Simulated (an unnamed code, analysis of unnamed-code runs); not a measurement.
**Charge state +1 of F_O in LaVO4 (I4_1/amd)**

Aim: the structure, spin and electronic states of F_O in LaVO4 (I4_1/amd) with charge +1. The model is a cell of 48 host atoms with 1 O taken out and 1 F put in.

Method: plane-wave PAW DFT, PBEsol; relaxation and single points of a defect supercell at fixed charge in a uniform background, in the unnamed code.

### Step 1. Set-up

The cell holds 48 atoms: 8 La, 8 V, 31 O and 1 F. Cell: a = 9.865 Å, b = 9.865 Å, c = 10.510 Å, α = 57.8°, β = 57.8°, γ = 64.4°. It derives from LaVO4 (space group I4_1/amd). Nearest the centre at fractional (0.620, 0.298, 0.702): F39 at 0.00 Å, V11 at 1.71 Å, La3 at 2.46 Å, La8 at 2.53 Å, O44 at 2.64 Å, O26 at 2.87 Å, O23 at 2.87 Å, O20 at 2.89 Å. The cell carries charge +1.

The host's dielectric constants go in as inputs: (3.93, 3.93, 4.89) for the electrons alone, (10.91, 10.91, 15.55) with the ions, from a response run on this crystal (DFPT, PBEsol) at that run's own cell.

The cell's shortest repeat is 9.9 Å.

### Step 2. Relaxation, PBEsol

Random displacements of about 0.05 Å break the site symmetry at the start, so that the relaxation can reach a distorted minimum if there is one. Forces are taken at the zone centre alone. The cell holds 1 electron fewer than the neutral one, with a uniform background that keeps it neutral on the whole.

qp1.relax_smeared/input.yaml

```yaml
crystal:
  lattice:
    - [0.0, 7.43200125, 6.48783084]
    - [7.43200125, 0.0, 6.48783084]
    - [7.43200125, 7.43200125, 0.0]
  atoms:
    - { symbol: La, position: [0.0, 0.0, 0.0] }
    - { symbol: La, position: [0.25, 0.25, 0.25] }
    - { symbol: La, position: [0.5, 0.5, 0.5] }
    - { symbol: La, position: [0.75, 0.75, 0.75] }
    - { symbol: La, position: [0.125, 0.625, 0.875] }
    - { symbol: La, position: [0.375, 0.875, 0.125] }
    - { symbol: La, position: [0.625, 0.125, 0.375] }
    - { symbol: La, position: [0.875, 0.375, 0.625] }
    - { symbol: V, position: [0.125, 0.625, 0.375] }
    - { symbol: V, position: [0.375, 0.875, 0.625] }
    - { symbol: V, position: [0.625, 0.125, 0.875] }
    - { symbol: V, position: [0.875, 0.375, 0.125] }
    - { symbol: V, position: [0.0, 0.0, 0.5] }
    - { symbol: V, position: [0.25, 0.25, 0.75] }
    - { symbol: V, position: [0.5, 0.5, 0.0] }
    - { symbol: V, position: [0.75, 0.75, 0.25] }
    - { symbol: O, position: [0.00474903, 0.82726097, 0.67273903] }
    - { symbol: O, position: [0.25474903, 0.07726097, 0.92273903] }
    - { symbol: O, position: [0.50474903, 0.32726097, 0.17273903] }
    - { symbol: O, position: [0.75474903, 0.57726097, 0.42273903] }
    - { symbol: O, position: [0.12974903, 0.45226097, 0.37025097] }
    - { symbol: O, position: [0.37974903, 0.70226097, 0.62025097] }
    - { symbol: O, position: [0.62974903, 0.95226097, 0.87025097] }
    - { symbol: O, position: [0.87974903, 0.20226097, 0.12025097] }
    - { symbol: O, position: [0.20226097, 0.87974903, 0.79773903] }
    - { symbol: O, position: [0.45226097, 0.12974903, 0.04773903] }
    - { symbol: O, position: [0.70226097, 0.37974903, 0.29773903] }
    - { symbol: O, position: [0.95226097, 0.62974903, 0.54773903] }
    - { symbol: O, position: [0.07726097, 0.25474903, 0.74525097] }
    - { symbol: O, position: [0.32726097, 0.50474903, 0.99525097] }
    - { symbol: O, position: [0.57726097, 0.75474903, 0.24525097] }
    - { symbol: O, position: [0.82726097, 0.00474903, 0.49525097] }
    - { symbol: O, position: [0.24525097, 0.42273903, 0.75474903] }
    - { symbol: O, position: [0.49525097, 0.67273903, 0.00474903] }
    - { symbol: O, position: [0.74525097, 0.92273903, 0.25474903] }
    - { symbol: O, position: [0.99525097, 0.17273903, 0.50474903] }
    - { symbol: O, position: [0.12025097, 0.79773903, 0.20226097] }
    - { symbol: O, position: [0.37025097, 0.04773903, 0.45226097] }
    - { symbol: O, position: [0.62025097, 0.29773903, 0.70226097] }
    - { symbol: O, position: [0.87025097, 0.54773903, 0.95226097] }
    - { symbol: O, position: [0.04773903, 0.37025097, 0.12974903] }
    - { symbol: O, position: [0.29773903, 0.62025097, 0.37974903] }
    - { symbol: O, position: [0.54773903, 0.87025097, 0.62974903] }
    - { symbol: O, position: [0.79773903, 0.12025097, 0.87974903] }
    - { symbol: O, position: [0.17273903, 0.99525097, 0.32726097] }
    - { symbol: O, position: [0.42273903, 0.24525097, 0.57726097] }
    - { symbol: O, position: [0.67273903, 0.49525097, 0.82726097] }
    - { symbol: O, position: [0.92273903, 0.74525097, 0.07726097] }
  supercell: [1, 1, 1]
  defects: [{ substitution: { at: 38, symbol: F } }]
total_charge: 1
basis:
  ecutwfc: 420
  xc_grid: 2
hamiltonian:
  xc: pbesol
kpoints:
  mp_grid: { grid: [1, 1, 1] }
scf:
  occupations: { method: fermi_dirac, width: 0.01 }
  max_iter: 100
output:
  forces: true
  charged_corrections:
    epsilon: [3.93, 3.93, 4.89]
    static_epsilon: [10.91, 10.91, 15.55]
relax:
  f_tol: 0.01
  max_steps: 80
  random_displacement: { amplitude: 0.05, seed: 8159 }
checkpoint:
  write: "../qp1.relax_smeared.run"
  compress: false
  write_wavefunctions: true
  write_every: 100000
```

Run with:

```
> dft run input.yaml --threads 4 --pin off --max-ram 7536MiB --backend cpu --events-out ev --progress --plain --runs-dir out
```

Numbers of over 12 decimals in the logs are rounded to 6 here.

The program printed:

```text
[... repeated set-up lines and file paths are left out, and long positions are rounded to six places ...]
Engine: dft, aarch64-unknown-linux-gnu
Pseudopotentials: kind: paw
Pseudopotential: La, paw, valence charge 11, recommended cutoff 420 eV (normal), La.paw
Pseudopotential: V, paw, valence charge 13, recommended cutoff 420 eV (normal), V.paw
Pseudopotential: O, paw, valence charge 6, recommended cutoff 420 eV (normal), O.paw
Pseudopotential: F, paw, valence charge 7, recommended cutoff 420 eV (normal), F.paw
Functional definition: PBEsol
  exchange = pbesol_x
  correlation = pbesol_c
Crystal: 48 atoms, lattice volume = 716.706 Å³
Basis set: ecut = 420 eV, 14005 PW (Γ), exchange–correlation on 144×144×144 points (8 copies of the dense FFT grid, shifted against one another)
Bands: 240, of which v1, the nominal top of the filled ones, is band 192 counted from 1 (191 counted from 0)
Symmetry: 1 space group operations
k-points: 1
Non-local potential: La, projectors of the file, l = 0: 3, l = 1: 2, l = 2: 2, l = 3: 3
Non-local potential: V, projectors of the file, l = 0: 3, l = 1: 2, l = 2: 3, l = 3: 1
Non-local potential: O, projectors of the file, l = 0: 2, l = 1: 2, l = 2: 1
Non-local potential: F, projectors of the file, l = 0: 2, l = 1: 2, l = 2: 1
PAW form: soft (Blöchl's): semilocal exchange-correlation on the pseudo side does not see the compensation charge
PAW frozen core: La, regenerated for the run's functional, and the local potential with it (the file was generated under x = pbe(κ = 0.804, μ = 0.219515), c = pbe(β = 0.066725))
PAW frozen core: V, regenerated for the run's functional, and the local potential with it (the file was generated under x = pbe(κ = 0.804, μ = 0.219515), c = pbe(β = 0.066725))
PAW frozen core: O, regenerated for the run's functional, and the local potential with it (the file was generated under x = pbe(κ = 0.804, μ = 0.219515), c = pbe(β = 0.066725))
PAW frozen core: F, regenerated for the run's functional, and the local potential with it (the file was generated under x = pbe(κ = 0.804, μ = 0.219515), c = pbe(β = 0.066725))
PAW one-centre angular grid: La, 590 points (default); XC on 64 Gauss nodes
PAW one-centre angular grid: V, 590 points (default); XC on 64 Gauss nodes
PAW one-centre angular grid: O, 110 points (default); XC on 64 Gauss nodes
PAW one-centre angular grid: F, 110 points (default); XC on 64 Gauss nodes
Initial density: superposition of atomic densities (neutral atoms scaled as one to the charged cell's electrons: chi_scale 0, normalization atom), corrected by the library's trained network
Initial wavefunctions: pseudopotential atomic-orbital guess
Functional: x = pbesol(κ = 0.804, μ = 0.123457), c = pbesol(β = 0.046)
SCF iter   1: F=—  HF=-90632.590829 eV  |F-HF|=—  |Δ(HF+E_count)|=         —  Δρ=1.88e-2  dr2=3.09e0  ethr=1.77e-3  ⟨swp⟩=5.0  Hψ=846  notcnv=0  defer=26
preconditioner: auto → Resta (q_TF=auto, 2.459 Å⁻¹)  ε∞=5.7  [insulator: Δε(μ)=2.440 eV  Ē_g=11.152 eV  σ=0.010 eV  W_gap=1.00  n_scr=164 (ndim 8)  ℏωp=24.2 eV  f_vac=0.097  D(μ)=0.00/eV (n_scr^D=0)  ε∞_Penn≈5.7]
SCF iter   2: F=—  HF=-90632.598341 eV  |F-HF|=—  |Δ(HF+E_count)|=   7.51e-3  Δρ=2.02e-2  dr2=3.17e0  ethr=8.04e-4  ⟨swp⟩=3.0  Hψ=375  notcnv=0  defer=44
SCF iter   3: F=—  HF=-90632.177590 eV  |F-HF|=—  |Δ(HF+E_count)|=   4.21e-1  Δρ=3.04e-3  dr2=6.82e-2  ethr=8.04e-4  ⟨swp⟩=3.0  Hψ=292  notcnv=0  defer=44
SCF iter   4: F=—  HF=-90632.170599 eV  |F-HF|=—  |Δ(HF+E_count)|=   6.99e-3  Δρ=2.21e-3  dr2=4.47e-2  ethr=1.78e-5  ⟨swp⟩=3.0  Hψ=389  notcnv=0  defer=44
SCF iter   5: F=—  HF=-90632.165416 eV  |F-HF|=—  |Δ(HF+E_count)|=   5.18e-3  Δρ=8.12e-4  dr2=7.78e-3  ethr=1.16e-5  ⟨swp⟩=3.0  Hψ=449  notcnv=0  defer=44
SCF iter   6: F=—  HF=-90632.164208 eV  |F-HF|=—  |Δ(HF+E_count)|=   1.21e-3  Δρ=4.74e-4  dr2=2.35e-3  ethr=2.03e-6  ⟨swp⟩=2.0  Hψ=384  notcnv=0  defer=44
SCF iter   7: F=—  HF=-90632.163475 eV  |F-HF|=—  |Δ(HF+E_count)|=   7.33e-4  Δρ=2.87e-4  dr2=8.23e-4  ethr=6.11e-7  ⟨swp⟩=2.0  Hψ=351  notcnv=0  defer=44
SCF iter   8: F=—  HF=-90632.163423 eV  |F-HF|=—  |Δ(HF+E_count)|=   5.17e-5  Δρ=1.81e-4  dr2=2.71e-4  ethr=2.14e-7  ⟨swp⟩=2.0  Hψ=384  notcnv=0  defer=44
SCF iter   9: F=—  HF=-90632.163426 eV  |F-HF|=—  |Δ(HF+E_count)|=   3.05e-6  Δρ=9.84e-5  dr2=8.72e-5  ethr=7.05e-8  ⟨swp⟩=2.0  Hψ=280  notcnv=0  defer=44
SCF iter  10: F=—  HF=-90632.163432 eV  |F-HF|=—  |Δ(HF+E_count)|=   5.56e-6  Δρ=4.93e-5  dr2=2.24e-5  ethr=2.27e-8  ⟨swp⟩=2.0  Hψ=335  notcnv=0  defer=44
SCF iter  11: F=—  HF=-90632.163434 eV  |F-HF|=—  |Δ(HF+E_count)|=   2.04e-6  Δρ=3.42e-5  dr2=9.40e-6  ethr=5.83e-9  ⟨swp⟩=2.0  Hψ=355  notcnv=0  defer=44
SCF iter  12: F=-90632.163434 eV  HF=-90632.163434 eV  |F-HF|=6.97e-7  |Δ(HF+E_count)|=   3.28e-7  Δρ=1.14e-5  dr2=1.16e-6  ethr=6.51e-10  ⟨swp⟩=3.0  Hψ=893  notcnv=0
SCF 1 converged in 12 iterations: F = -90632.163434 eV  dr2 = 1.16e-6
  greatest PAW one-centre occupation: 1.000 electrons in one spin orbital (limit 2), on the V atom at site 15 (counted from 0), in its partial waves of l = 0
relax step   1: F+E_penalty+E_count = -90632.16343427 eV  Δ(F+E_penalty+E_count) = +0.000e0 eV  max|allowed force component| = 3.409e0 eV/Å  Δτ_max = 0.0000 Å  (12 SCF iters, dr2 threshold 2.50e-6 eV, accepted)
[... the SCF cycles and remarks between the steps are left out from here to the last step ...]
relax step   2: F+E_penalty+E_count = -90633.32180511 eV  Δ(F+E_penalty+E_count) = -1.158e0 eV  max|allowed force component| = 1.679e0 eV/Å  Δτ_max = 0.1949 Å  (8 SCF iters, dr2 threshold 1.00e-4 eV, accepted)
relax step   3: F+E_penalty+E_count = -90633.67232729 eV  Δ(F+E_penalty+E_count) = -3.505e-1 eV  max|allowed force component| = 4.200e-1 eV/Å  Δτ_max = 0.2000 Å  (8 SCF iters, dr2 threshold 1.00e-4 eV, accepted)
relax step   4: F+E_penalty+E_count = -90633.71387220 eV  Δ(F+E_penalty+E_count) = -4.154e-2 eV  max|allowed force component| = 4.065e-1 eV/Å  Δτ_max = 0.1815 Å  (9 SCF iters, dr2 threshold 1.10e-5 eV, accepted)
relax step   5: F+E_penalty+E_count = -90633.72298575 eV  Δ(F+E_penalty+E_count) = -9.114e-3 eV  max|allowed force component| = 4.063e-1 eV/Å  Δτ_max = 0.1370 Å  (9 SCF iters, dr2 threshold 1.03e-5 eV, accepted)
relax step   6: F+E_penalty+E_count = -90633.67676426 eV  Δ(F+E_penalty+E_count) = +4.622e-2 eV  max|allowed force component| = 6.400e-1 eV/Å  Δτ_max = 0.1563 Å  (8 SCF iters, dr2 threshold 1.00e-4 eV, rejected (line search))
relax step   7: F+E_penalty+E_count = -90633.74610319 eV  Δ(F+E_penalty+E_count) = -2.312e-2 eV  max|allowed force component| = 1.672e-1 eV/Å  Δτ_max = 0.0759 Å  (12 SCF iters, accepted)
relax step   8: F+E_penalty+E_count = -90633.74962128 eV  Δ(F+E_penalty+E_count) = -3.518e-3 eV  max|allowed force component| = 2.947e-2 eV/Å  Δτ_max = 0.0171 Å  (7 SCF iters, dr2 threshold 4.74e-6 eV, accepted)
SCF iter   1: F=—  HF=-90633.750484 eV  |F-HF|=—  |Δ(HF+E_count)|=         —  Δρ=3.28e-4  dr2=5.73e-4  ethr=1.99e-6  ⟨swp⟩=5.0  Hψ=547  notcnv=0  defer=43
SCF iter   2: F=—  HF=-90633.750345 eV  |F-HF|=—  |Δ(HF+E_count)|=   1.40e-4  Δρ=2.37e-4  dr2=3.10e-4  ethr=1.49e-7  ⟨swp⟩=2.0  Hψ=464  notcnv=0  defer=43
SCF iter   3: F=—  HF=-90633.750300 eV  |F-HF|=—  |Δ(HF+E_count)|=   4.41e-5  Δρ=1.33e-4  dr2=1.17e-4  ethr=8.08e-8  ⟨swp⟩=2.0  Hψ=393  notcnv=0  defer=43
SCF iter   4: F=—  HF=-90633.750324 eV  |F-HF|=—  |Δ(HF+E_count)|=   2.35e-5  Δρ=6.66e-5  dr2=2.95e-5  ethr=3.04e-8  ⟨swp⟩=2.0  Hψ=252  notcnv=0  defer=43
SCF iter   5: F=—  HF=-90633.749838 eV  |F-HF|=—  |Δ(HF+E_count)|=   4.86e-4  Δρ=1.75e-5  dr2=2.63e-6  ethr=7.70e-9  ⟨swp⟩=2.0  Hψ=349  notcnv=0  defer=43
SCF iter   6: F=—  HF=-90633.749839 eV  |F-HF|=—  |Δ(HF+E_count)|=   4.01e-7  Δρ=1.51e-5  dr2=1.97e-6  ethr=6.84e-10  ⟨swp⟩=2.0  Hψ=349  notcnv=0  defer=43
SCF iter   7: F=—  HF=-90633.749838 eV  |F-HF|=—  |Δ(HF+E_count)|=   1.43e-7  Δρ=4.05e-6  dr2=1.27e-7  ethr=5.14e-10  ⟨swp⟩=2.0  Hψ=259  notcnv=0  defer=43
SCF iter   8: F=-90633.749839 eV  HF=-90633.749839 eV  |F-HF|=1.08e-8  |Δ(HF+E_count)|=   7.48e-8  Δρ=2.24e-6  dr2=3.43e-8  ethr=2.60e-11  ⟨swp⟩=4.0  Hψ=774  notcnv=0
SCF 9 converged in 8 iterations: F = -90633.749839 eV  dr2 = 3.43e-8
relax step   9: F+E_penalty+E_count = -90633.74983855 eV  Δ(F+E_penalty+E_count) = -2.173e-4 eV  max|allowed force component| = 5.631e-3 eV/Å  Δτ_max = 0.0047 Å  (8 SCF iters, accepted)
NSCF: frozen V_eff on 1 k-points
the band table was solved once a step of the walk had ended and its energy, with any forces and stress, was formed, with the checks that follow a solve (1120 applications of the Hamiltonian). They found nothing against the state; [...]
SCF converged after 8 iterations
Free energy (F): -90633.749839 eV
Harris-Foulkes:  -90633.749839 eV  (|F-HF|=1.08e-8)
Internal energy: -90633.749839 eV  (E = F + TS)
E sigma→0 (E₀):  -90633.749839 eV
Fermi energy:    7.356738 eV
--- Per-component energies (eV) ---
  E_band       = -3020.632283
  E_kinetic    = 9828.431597
  E_local      = -29512.073469  (includes V_loc(G=0)·N_el)
  E_nonlocal   = 1954.945992
  E_hartree    = 11712.359967
  E_xc         = -4468.223592
  E_vxc        = -5479.599260  (∫ρ·V_xc dr)
  E_paw        = -56214.169935  (= ΣΔE_a)
  E_vpaw       = -3237.136751  (= ΣTr[D̂ρ^β])
  E_aug_tail   = 0.080237  (compensation charges beyond the density's cutoff)
  E_ewald      = -23938.790512
  E_core_change = 3.689876  (= ΣΔE_core)
  E_smearing   = -0.000000  (= −TS)
  E_closure    = -0.000000  (closes the sum)
  E_deformation_potential = 16.294332  (in the stress; not in F)
  Σ components = -90633.749839   (vs F -90633.749839, Δ=0.00e0)
--- Forces (eV/Å), atoms counted from 1 ---
  atom   1  La     0.00016210     0.00253430     0.00198604
  atom   2  La     0.00099142    -0.00034740     0.00050694
  atom   3  La     0.00013655    -0.00546505    -0.00088268
  [... 4 atoms left out ...]
  atom   8  La    -0.00026511     0.00373866     0.00563258
  [... 2 atoms left out ...]
  atom  11  V     -0.00020753     0.00476474    -0.00413286
  [... 8 atoms left out ...]
  atom  20  O     -0.00001488    -0.00072247     0.00078936
  [... 2 atoms left out ...]
  atom  23  O      0.00038969    -0.00240905     0.00496403
  [... 2 atoms left out ...]
  atom  26  O     -0.00058013    -0.00208108     0.00491867
  [... 9 atoms left out ...]
  atom  36  O      0.00189615    -0.00021988     0.00176143
  [... 2 atoms left out ...]
  atom  39  F      0.00019715    -0.00165564    -0.00441196
  [... 4 atoms left out ...]
  atom  44  O     -0.00022285     0.00064989     0.00059602
  [... 2 atoms left out ...]
  atom  47  O     -0.00207007    -0.00006811     0.00211067
  [... 1 atom left out ...]
  max |Σ_I F_I| component: 9.26e-5 eV/Å
--- Charged-cell corrections in eV (Makov–Payne, q = +1.000 e, ε = [10.910, 10.910, 15.550]) ---
  F (periodic)     = -90633.749839  (uncorrected; the corrections below are reported, never added to it)
  E_corr1          = +0.189267  (monopole, q²α_M/2ε̄L, of the cell on which ε is isotropic)
  F Makov-Payne    = -90633.560572  (F + E_corr1; no measured alignment; for a localised charge, not one spread in a band: unchecked)
  no potential alignment in this run, which stands beside a crystal: run the host's input off dft write-host-input, and read the two finished runs by dft place-levels (neither reads a slab, a wire or a sheet, whose cell leaves a vacuum)
--- Band table (eV) ---
  k-point 0: bands = ["-58.0506", "-57.3598", "-57.1561", "-57.1222", [... 232 left out ...] "11.5305", "11.5524", "11.5560", "11.5581"]
--- Relaxed structure (9 steps of the walk, 8 accepted, 0 SCFs on fresh bases) ---
  F+E_penalty+E_count = -90633.74983855 eV   max|allowed force component| = 5.631e-3 eV/Å
  atoms:
    - { symbol: La, position: [0.002034, -0.000435, 0.000519] }
    - { symbol: La, position: [0.245977, 0.250741, 0.254514] }
    - { symbol: La, position: [0.494683, 0.509769, 0.490317] }
    [... 4 atoms left out ...]
    - { symbol: La, position: [0.881948, 0.379338, 0.620871] }
    [... 2 atoms left out ...]
    - { symbol: V, position: [0.624199, 0.116885, 0.883322] }
    [... 8 atoms left out ...]
    - { symbol: O, position: [0.751411, 0.575605, 0.424486] }
    [... 2 atoms left out ...]
    - { symbol: O, position: [0.633168, 0.948533, 0.876058] }
    [... 2 atoms left out ...]
    - { symbol: O, position: [0.457505, 0.124189, 0.051632] }
    [... 9 atoms left out ...]
    - { symbol: O, position: [0.990086, 0.173417, 0.509494] }
    [... 2 atoms left out ...]
    - { symbol: F, position: [0.616126, 0.300283, 0.699857] }
    [... 4 atoms left out ...]
    - { symbol: O, position: [0.794005, 0.119212, 0.881033] }
    [... 2 atoms left out ...]
    - { symbol: O, position: [0.672761, 0.490724, 0.826771] }
    [... 1 atom left out ...]
```

The job ended after 41 s (4 threads of Arm Neoverse V2, shared host; peak memory 1 GiB).

Step by step:

| step | energy less that of the first step (eV) | largest force component (eV/Å) |
| --- | --- | --- |
| 1 | 0.0000 | 3.4092 |
| 2 | -1.1584 | 1.6792 |
| 3 | -1.5089 | 0.4200 |
| 4 | -1.5504 | 0.4065 |
| 5 | -1.5596 | 0.4063 |
| 6 | -1.5133 | 0.6400 |
| 7 | -1.5827 | 0.1672 |
| 8 | -1.5862 | 0.0295 |
| 9 | -1.5864 | 0.0056 |

Relaxation step 6 was tried and not accepted.

The atoms that moved most (Å, from the sites as typed, ahead of the random displacement, the mean shift of all atoms taken out):

```
atom      dx      dy      dz  length
 La3   0.000  -0.111   0.032   0.116
 La8   0.000   0.022   0.077   0.080
 V11   0.000   0.056  -0.054   0.078
 O23   0.014   0.069   0.001   0.071
 O26  -0.013   0.068   0.001   0.070
 F39   0.000  -0.048  -0.007   0.048
 O36   0.039  -0.003  -0.026   0.047
 O47  -0.038  -0.003  -0.026   0.046
```

The largest force component ends at 0.0056 eV/Å, within the tolerance of 0.01 eV/Å. The energy fell by 1.59 eV, counted from the randomly displaced start.

Neighbours of F39 at the end:

```
atom  distance (Å)
 V11         1.822
 La3         2.525
 La8         2.633
 O44         2.669
 O20         2.860
 O23         2.912
 O26         2.912
 O33         3.112
 O46         3.113
 O36         3.161
 O47         3.161
```

(Part 1 of 2 ends here.)

[Logs are printed without paths, hosts, clocks, repeated set-up lines and the standing remarks that a program may print on its own settings, such as how far it seeks lower states.]

[Hosts, paths, dates, database ids (printed as entryN), source tags and the programs' standing remarks are cut or masked in the printed files.]

[A defect's name tells the site on which it was built; relaxed atoms can leave that site.]

[For some hosts the program warned that the k-mesh of the response run may be too coarse for force constants and the static dielectric constant; such warnings are not shown here.]
